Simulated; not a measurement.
Consider EuSi3Ni, space group I4mm.

```xyz
10
Lattice="-4.1294 4.1294 9.5754 0.0000 0.0000 9.5754 0.0000 4.1294 0.0000" Properties=species:S:1:pos:R:3 pbc="T T T"
Eu    0.0000    0.0000    9.4380
Eu   -2.0647    2.0647   14.2258
Si    0.0000    2.0647    2.3068
Si   -2.0647    4.1294    7.0945
Si   -2.0647    4.1294   11.8822
Si    0.0000    2.0647    7.0945
Si    0.0000    0.0000    3.7975
Si   -2.0647    2.0647    8.5852
Ni    0.0000    0.0000    6.0895
Ni   -2.0647    2.0647   10.8773
```

Level of theory: LDA with U = 6 eV on Eu f; plane-wave spin-polarised DFT, collinear, default PAW files, self-consistent single point. Settings: cutoff 420 eV, 6×12×12 k-mesh, Fermi-Dirac occupations, smearing width 0.1 eV, initial order antiferro q=(1/2,1/2,1/2) +-+-, supercell matrix ([2, 0, 0], [1, 1, 0], [1, 0, 1]), start orbitals atoms, PAW set soft 2, starting moments 7 -7 0 0 0 0 0 0 1 -1 μB. Functional: LDA with U = 6 eV on Eu f. The cell is a computed entry of a database, at its computed volume; whether it is the phase that this substance takes at low temperature was not checked, so the results belong to this structure alone. The 4f shell is half filled, so it carries no orbital moment to first order.

Q: What does the calculation give for the site moment?

By Hund's rule a half-filled 4f shell holds seven parallel spins, so Eu carries about 7 μB. Opposed moments of equal size cancel, so the cell has no net moment. Symmetry leaves 4 kinds of site among the 10 atoms, and equivalent atoms carry values of equal size. Of the site moment by atom, the largest in size is 6.82 μB, on Eu1.

Site moment by atom:

```tsv
atom	site moment (μB)
Eu1	6.82
Eu2	-6.82
Si3	0.01
Si4	-0.01
Si5	0.01
Si6	-0.01
Si7	0.00
Si8	0.00
Ni9	0.00
Ni10	0.00
```

Cost of the run (SCF, LDA+U, spin-polarised, EuSi3Ni, 10 atoms, k-mesh 6×12×12, cutoff 420 eV): 4.1 min of wall time on 4 threads of Arm Neoverse V1, shared host.

[Logs and program files are shortened in this print: banners, set-up blocks, solver, clock and traceback lines can be left out without a mark of their own.]

[Logs are printed without paths, hosts, clocks, repeated set-up lines and the standing remarks that a program may print on its own settings, such as how far it seeks lower states.]

[Hosts, paths, dates, database ids (printed as entryN), source tags and the programs' standing remarks are cut or masked in the printed files.]

[Where a cell is said to come from a database of computed structures, the database is the Materials Project.]
